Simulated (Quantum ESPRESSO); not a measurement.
# ZrB2 (P6/mmm): phonons by level of theory

Aim: how far do the phonons of ZrB2 (P6/mmm) hang on the functional and the potentials?

Method: DFT LDA, scalar-relativistic, plane waves, PseudoDojo norm-conserving pseudopotentials, in Quantum ESPRESSO 7.5.

**1. The starting structure**

It takes space group P6/mmm (No. 191, hexagonal). The conventional cell has a = 3.170 Å, b = 3.170 Å, c = 3.533 Å, α = 90.00°, β = 90.00°, γ = 120.00°. Zr has 12 B at 2.54 Å nearest. Nearest to B lie 3 B at 1.83 Å and 6 Zr at 2.54 Å. Farther neighbours are not listed.

**2. A first look**

Before anything dear is run, a loose run with smearing shows whether this is a metal and how far the cell is from rest.

File probe.in:

```
 &control
    calculation='scf',
    prefix='x',
    outdir='./tmp',
    pseudo_dir='./pseudo',
    tprnfor=.true.,
    tstress=.true.,
    verbosity='high',
 /
 &system
    ibrav=0,
    nat=3,
    ntyp=2,
    ecutwfc=76.0,
    occupations='smearing',
    smearing='gaussian',
    degauss=0.01,
 /
 &electrons
    conv_thr=1.0d-07,
    mixing_beta=0.7,
    electron_maxstep=100,
 /
ATOMIC_SPECIES
 Zr     91.2240  Zr.upf
 B      10.8100  B.upf
CELL_PARAMETERS angstrom
     3.170000000    0.000000000    0.000000000
    -1.585000000    2.745300530    0.000000000
     0.000000000    0.000000000    3.533000000
ATOMIC_POSITIONS crystal
 Zr     0.000000000   0.000000000   0.000000000
 B      0.333333333   0.666666667   0.500000000
 B      0.666666667   0.333333333   0.500000000
K_POINTS automatic
 6 6 6 0 0 0
```

Command:

```
OMP_NUM_THREADS=1 mpirun -n 4 pw.x -nk 4 -in probe.in > probe.out
```

The program printed:

```text
[banners, grids, parts of the stress and lines that vanish by symmetry left out]
Program PWSCF v.7.5
     Message from routine setup:
     using ibrav=0 with symmetry is DISCOURAGED, use correct ibrav instead
[...]
kinetic-energy cutoff     =      76.0000  Ry
     charge density cutoff     =     304.0000  Ry
     scf convergence threshold =      1.0E-07
[...]
Exchange-correlation= SLA  PW   NOGX NOGC
                           (   1   4   0   0   0   0   0)
[...]
24 Sym. Ops., with inversion, found
[...]
(     0          1          0      )
                  (     0          0          1      )
[...]
(  0.0000000  1.0000000  0.0000000 )
                  (  0.0000000  0.0000000  1.0000000 )
[...]
(     0         -1          0      )
                  (     0          0          1      )
[...]
(    -1          0          0      )
                  (     0          0          1      )
[...]
( -0.8660254 -0.5000000  0.0000000 )
                  (  0.0000000  0.0000000  1.0000000 )
[...]
number of k points=    28  Gaussian smearing, width (Ry)=  0.0100
[...]
End of self-consistent calculation
[...]
the Fermi energy is    15.2227 ev
!    total energy              =    -113.43313194 Ry
[...]
convergence has been achieved in   8 iterations
[...]
atom    1 type  1   force =     0.00000000    0.00000000    0.00000000
     atom    2 type  2   force =    -0.00000000   -0.00000000    0.00000000
     atom    3 type  2   force =     0.00000000   -0.00000000   -0.00000000
[...]
Total force =     0.000000     Total SCF correction =     0.000000
[...]
total   stress  (Ry/bohr**3)                   (kbar)     P=      -84.50
[...]
XML data file, charge density, pseudopotentials, collected wavefunctions

   JOB DONE.
```

Run time: 9.2 s. Hardware: 4 MPI ranks of Intel Xeon at 2.50GHz (Skylake/Cascade Lake), shared host; 34 s of CPU time.

This step gave:

* volume per atom: 10.25 Å³
* pressure: -8.451 GPa
* gap on the k-mesh: 0 eV

No gap opens on this mesh, so smearing is kept; the start stands at -8.5 GPa.

**3. Relaxing the cell and atoms**

The relaxation runs at a cutoff a fifth above that of the response, since stress converges more slowly with the basis than frequencies do. Forces and stress are brought to rest with tight thresholds.

File relax.in:

```
 &control
    calculation='vc-relax',
    prefix='x',
    outdir='./tmp',
    pseudo_dir='./pseudo',
    tprnfor=.true.,
    tstress=.true.,
    forc_conv_thr=2.0d-05,
    etot_conv_thr=1.0d-07,
    nstep=40,
 /
 &system
    ibrav=0,
    nat=3,
    ntyp=2,
    ecutwfc=91,
    occupations='smearing',
    smearing='mv',
    degauss=0.02,
 /
 &electrons
    conv_thr=1.0d-11,
    mixing_beta=0.7,
    electron_maxstep=100,
 /
 &ions
 /
 &cell
    press_conv_thr=0.2,
 /
ATOMIC_SPECIES
 Zr     91.2240  Zr.upf
 B      10.8100  B.upf
CELL_PARAMETERS angstrom
     3.170000000    0.000000000    0.000000000
    -1.585000000    2.745300530    0.000000000
     0.000000000    0.000000000    3.533000000
ATOMIC_POSITIONS crystal
 Zr     0.000000000   0.000000000   0.000000000
 B      0.333333333   0.666666667   0.500000000
 B      0.666666667   0.333333333   0.500000000
K_POINTS automatic
 15 15 10 0 0 0
```

Command:

```
OMP_NUM_THREADS=1 mpirun -n 4 pw.x -nk 4 -in relax.in > relax.out
```

The program printed:

```text
[banners, grids, parts of the stress and lines that vanish by symmetry left out]
[banner, memory and clock lines left out]
Program PWSCF v.7.5

[...]
kinetic-energy cutoff     =      91.0000  Ry
     charge density cutoff     =     364.0000  Ry
     scf convergence threshold =      1.0E-11
[...]
energy convergence thresh.=      1.0E-07
     force convergence thresh. =      2.0E-05
     press convergence thresh. =      2.0E-01
     Exchange-correlation= SLA  PW   NOGX NOGC
                           (   1   4   0   0   0   0   0)
[...]
24 Sym. Ops., with inversion, found
[...]
number of k points=   162  Marzari-Vanderbilt smearing, width (Ry)=  0.0200
[...]
End of self-consistent calculation
[...]
the Fermi energy is    15.5725 ev
!    total energy              =    -113.43689495 Ry
[...]
convergence has been achieved in  10 iterations
[...]
atom    1 type  1   force =     0.00000000    0.00000000    0.00000000
     atom    2 type  2   force =    -0.00000000   -0.00000000    0.00000000
     atom    3 type  2   force =     0.00000000    0.00000000    0.00000000
     Total force =     0.000000     Total SCF correction =     0.000000
[...]
total   stress  (Ry/bohr**3)                   (kbar)     P=      -86.11
[...]
number of bfgs steps    =   0
[...]
CELL_PARAMETERS (angstrom)
[...]
ATOMIC_POSITIONS (crystal)
Zr               0.0000000000        0.0000000000        0.0000000000
B                0.3333333330        0.6666666670        0.5000000000
B                0.6666666670        0.3333333330        0.5000000000
[...]
New effective cutoffs (rho, wfc):  374.77   93.76
[...]
End of self-consistent calculation
[...]
the Fermi energy is    16.3025 ev
!    total energy              =    -113.43892755 Ry
[...]
convergence has been achieved in   7 iterations
[...]
atom    1 type  1   force =     0.00000000    0.00000000   -0.00000000
     atom    2 type  2   force =    -0.00000000    0.00000000    0.00000000
     atom    3 type  2   force =     0.00000000   -0.00000000   -0.00000000
     Total force =     0.000000     Total SCF correction =     0.000000
[...]
total   stress  (Ry/bohr**3)                   (kbar)     P=       23.43
[...]
number of bfgs steps    =   1
[...]
CELL_PARAMETERS (angstrom)
[...]
ATOMIC_POSITIONS (crystal)
Zr              -0.0000000000        0.0000000000        0.0000000000
[...]
New effective cutoffs (rho, wfc):  372.43   93.20
[...]
End of self-consistent calculation
[...]
the Fermi energy is    16.1480 ev
!    total energy              =    -113.43907038 Ry
[...]
convergence has been achieved in   8 iterations
[...]
atom    1 type  1   force =     0.00000000    0.00000000    0.00000000
     atom    2 type  2   force =    -0.00000000   -0.00000000    0.00000000
     atom    3 type  2   force =     0.00000000    0.00000000    0.00000000
     Total force =     0.000000     Total SCF correction =     0.000000
[...]
total   stress  (Ry/bohr**3)                   (kbar)     P=       -1.21
[...]
number of bfgs steps    =   2
[...]
CELL_PARAMETERS (angstrom)
[...]
ATOMIC_POSITIONS (crystal)
[...]
New effective cutoffs (rho, wfc):  372.53   93.27
[...]
End of self-consistent calculation
[...]
the Fermi energy is    16.1556 ev
!    total energy              =    -113.43907128 Ry
[...]
convergence has been achieved in   6 iterations
[...]
atom    1 type  1   force =    -0.00000000   -0.00000000    0.00000000
     atom    2 type  2   force =    -0.00000000   -0.00000000    0.00000000
     atom    3 type  2   force =     0.00000000    0.00000000   -0.00000000
     Total force =     0.000000     Total SCF correction =     0.000000
[...]
total   stress  (Ry/bohr**3)                   (kbar)     P=       -0.08
[...]
number of bfgs steps    =   3
[...]
CELL_PARAMETERS (angstrom)
[...]
ATOMIC_POSITIONS (crystal)
[...]
New effective cutoffs (rho, wfc):  372.54   93.31
[...]
End of self-consistent calculation
[...]
the Fermi energy is    16.1567 ev
!    total energy              =    -113.43907140 Ry
[...]
convergence has been achieved in   6 iterations
[...]
atom    1 type  1   force =    -0.00000000   -0.00000000    0.00000000
     atom    2 type  2   force =    -0.00000000   -0.00000000    0.00000000
     atom    3 type  2   force =     0.00000000    0.00000000   -0.00000000
     Total force =     0.000000     Total SCF correction =     0.000000
[...]
total   stress  (Ry/bohr**3)                   (kbar)     P=        0.06
[...]
number of bfgs steps    =   4
[...]
small trust_radius: resetting bfgs history
[...]
CELL_PARAMETERS (angstrom)
[...]
ATOMIC_POSITIONS (crystal)
[...]
New effective cutoffs (rho, wfc):  372.54   93.31
[...]
End of self-consistent calculation
[...]
the Fermi energy is    16.1562 ev
!    total energy              =    -113.43907140 Ry
[...]
convergence has been achieved in   5 iterations
[...]
atom    1 type  1   force =     0.00000000   -0.00000000   -0.00000000
     atom    2 type  2   force =     0.00000000    0.00000000   -0.00000000
     atom    3 type  2   force =     0.00000000    0.00000000    0.00000000
     Total force =     0.000000     Total SCF correction =     0.000000
[...]
total   stress  (Ry/bohr**3)                   (kbar)     P=       -0.02
[...]
bfgs converged in   6 scf cycles and   5 bfgs steps
[...]
End of BFGS Geometry Optimization
     Final enthalpy           =    -113.4390713979 Ry
     File ./tmp/x.bfgs deleted, as requested
[...]
CELL_PARAMETERS (angstrom)
[...]
ATOMIC_POSITIONS (crystal)
[...]
B                0.3333333330        0.6666666670        0.5000000000
B                0.6666666670        0.3333333330        0.5000000000
[...]
Final scf calculation at the relaxed structure.
[...]
kinetic-energy cutoff     =      91.0000  Ry
     charge density cutoff     =     364.0000  Ry
     scf convergence threshold =      1.0E-13
[...]
press convergence thresh. =      2.0E-01
     Exchange-correlation= SLA  PW   NOGX NOGC
                           (   1   4   0   0   0   0   0)
[...]
24 Sym. Ops., with inversion, found
[...]
number of k points=   162  Marzari-Vanderbilt smearing, width (Ry)=  0.0200
[...]
c_bands:  3 eigenvalues not converged
     c_bands:  1 eigenvalues not converged
     c_bands:  1 eigenvalues not converged
     c_bands:  1 eigenvalues not converged
[...]
c_bands:  1 eigenvalues not converged
     c_bands:  1 eigenvalues not converged
[...]
End of self-consistent calculation
[...]
the Fermi energy is    16.1562 ev
!    total energy              =    -113.43906979 Ry
[...]
convergence has been achieved in  13 iterations
[...]
atom    1 type  1   force =     0.00000000    0.00000000   -0.00000000
     atom    2 type  2   force =     0.00000000    0.00000000    0.00000000
     atom    3 type  2   force =    -0.00000000   -0.00000000    0.00000000
     Total force =     0.000000     Total SCF correction =     0.000000
[...]
total   stress  (Ry/bohr**3)                   (kbar)     P=       -0.03
[...]
XML data file, charge density, pseudopotentials, collected wavefunctions
```

Wall time 5.6 min (4 MPI ranks); 22 min of CPU time.

Relaxation path:

```csv
step,energy less that of the first step (eV),largest force (eV/Å),pressure (GPa),volume (Å³)
1,0.0000,0.0000,-8.61,30.75
2,-0.0277,0.0000,2.34,29.42
3,-0.0296,0.0000,-0.12,29.69
4,-0.0296,0.0000,-0.01,29.68
5,-0.0296,0.0000,0.01,29.67
6,-0.0296,0.0000,0.00,29.68
7,-0.0296,0.0000,0.00,29.68
```

```csv
"conventional cell, symmetrised",before,after,change
a (Å),3.170,3.134,-1.1 %
b (Å),3.170,3.134,-1.1 %
c (Å),3.533,3.489,-1.2 %
volume (Å³/atom),10.25,9.89,-3.5 %
```

The relaxed structure:

```
CELL_PARAMETERS angstrom
3.13387 0.00000 0.00000
-1.56693 2.71401 0.00000
0.00000 0.00000 3.48902
ATOMIC_POSITIONS crystal
Zr 0.00000 0.00000 0.00000
B 0.33333 0.66667 0.50000
B 0.66667 0.33333 0.50000
```

The last row of the table of steps is pw.x's closing run on a basis chosen anew for the final cell, so its energy can jump.

This step gave:

```yaml
volume_per_atom: 9.892 Å³
pressure: -0.003333 GPa
```

The volume changes by -3.5 % from the cell with which this run began.

**4. Self-consistent run for the response**

Perturbation theory inherits every error of the wavefunctions, so the threshold is set near the limit of the arithmetic. Smearing stays on, as the first look found no gap above 0.3 eV.

File scf.in:

```
 &control
    calculation='scf',
    prefix='x',
    outdir='./tmp',
    pseudo_dir='./pseudo',
    tprnfor=.true.,
    tstress=.true.,
 /
 &system
    ibrav=0,
    nat=3,
    ntyp=2,
    ecutwfc=76.0,
    occupations='smearing',
    smearing='mv',
    degauss=0.02,
 /
 &electrons
    conv_thr=1.0d-12,
    mixing_beta=0.7,
    electron_maxstep=100,
 /
ATOMIC_SPECIES
 Zr     91.2240  Zr.upf
 B      10.8100  B.upf
CELL_PARAMETERS angstrom
     3.133868010    0.000000000    0.000000000
    -1.566934005    2.714009309    0.000000000
     0.000000000    0.000000000    3.489019369
ATOMIC_POSITIONS crystal
 Zr     0.000000000   0.000000000   0.000000000
 B      0.333333333   0.666666667   0.500000000
 B      0.666666667   0.333333333   0.500000000
K_POINTS automatic
 15 15 10 0 0 0
```

Command:

```
OMP_NUM_THREADS=1 mpirun -n 4 pw.x -nk 4 -in scf.in > scf.out
```

The program printed:

```text
[banners, grids, parts of the stress and lines that vanish by symmetry left out]
[banner, memory and clock lines left out]
Program PWSCF v.7.5

[...]
kinetic-energy cutoff     =      76.0000  Ry
     charge density cutoff     =     304.0000  Ry
     scf convergence threshold =      1.0E-12
[...]
Exchange-correlation= SLA  PW   NOGX NOGC
                           (   1   4   0   0   0   0   0)
[...]
24 Sym. Ops., with inversion, found
[...]
number of k points=   162  Marzari-Vanderbilt smearing, width (Ry)=  0.0200
[...]
End of self-consistent calculation
[...]
the Fermi energy is    16.1563 ev
!    total energy              =    -113.43895347 Ry
[...]
convergence has been achieved in  12 iterations
[...]
atom    1 type  1   force =     0.00000000    0.00000000    0.00000000
     atom    2 type  2   force =    -0.00000000   -0.00000000    0.00000000
     atom    3 type  2   force =     0.00000000    0.00000000    0.00000000
     Total force =     0.000000     Total SCF correction =     0.000000
[...]
total   stress  (Ry/bohr**3)                   (kbar)     P=       -0.85
[...]
XML data file, charge density, pseudopotentials, collected wavefunctions
```

The job ended after 51 s (4 MPI ranks).

This step gave:

* pressure: -0.085 GPa

The cell stands at -0.085 GPa, close enough for phonons.

(Part 1 of 4 ends here.)

[Host names and launcher messages were left out of these logs when they were recorded.]

[Logs are printed without paths, hosts, clocks, repeated set-up lines and the standing remarks that a program may print on its own settings, such as how far it seeks lower states.]

[Hosts, paths, dates, database ids (printed as entryN), source tags and the programs' standing remarks are cut or masked in the printed files.]
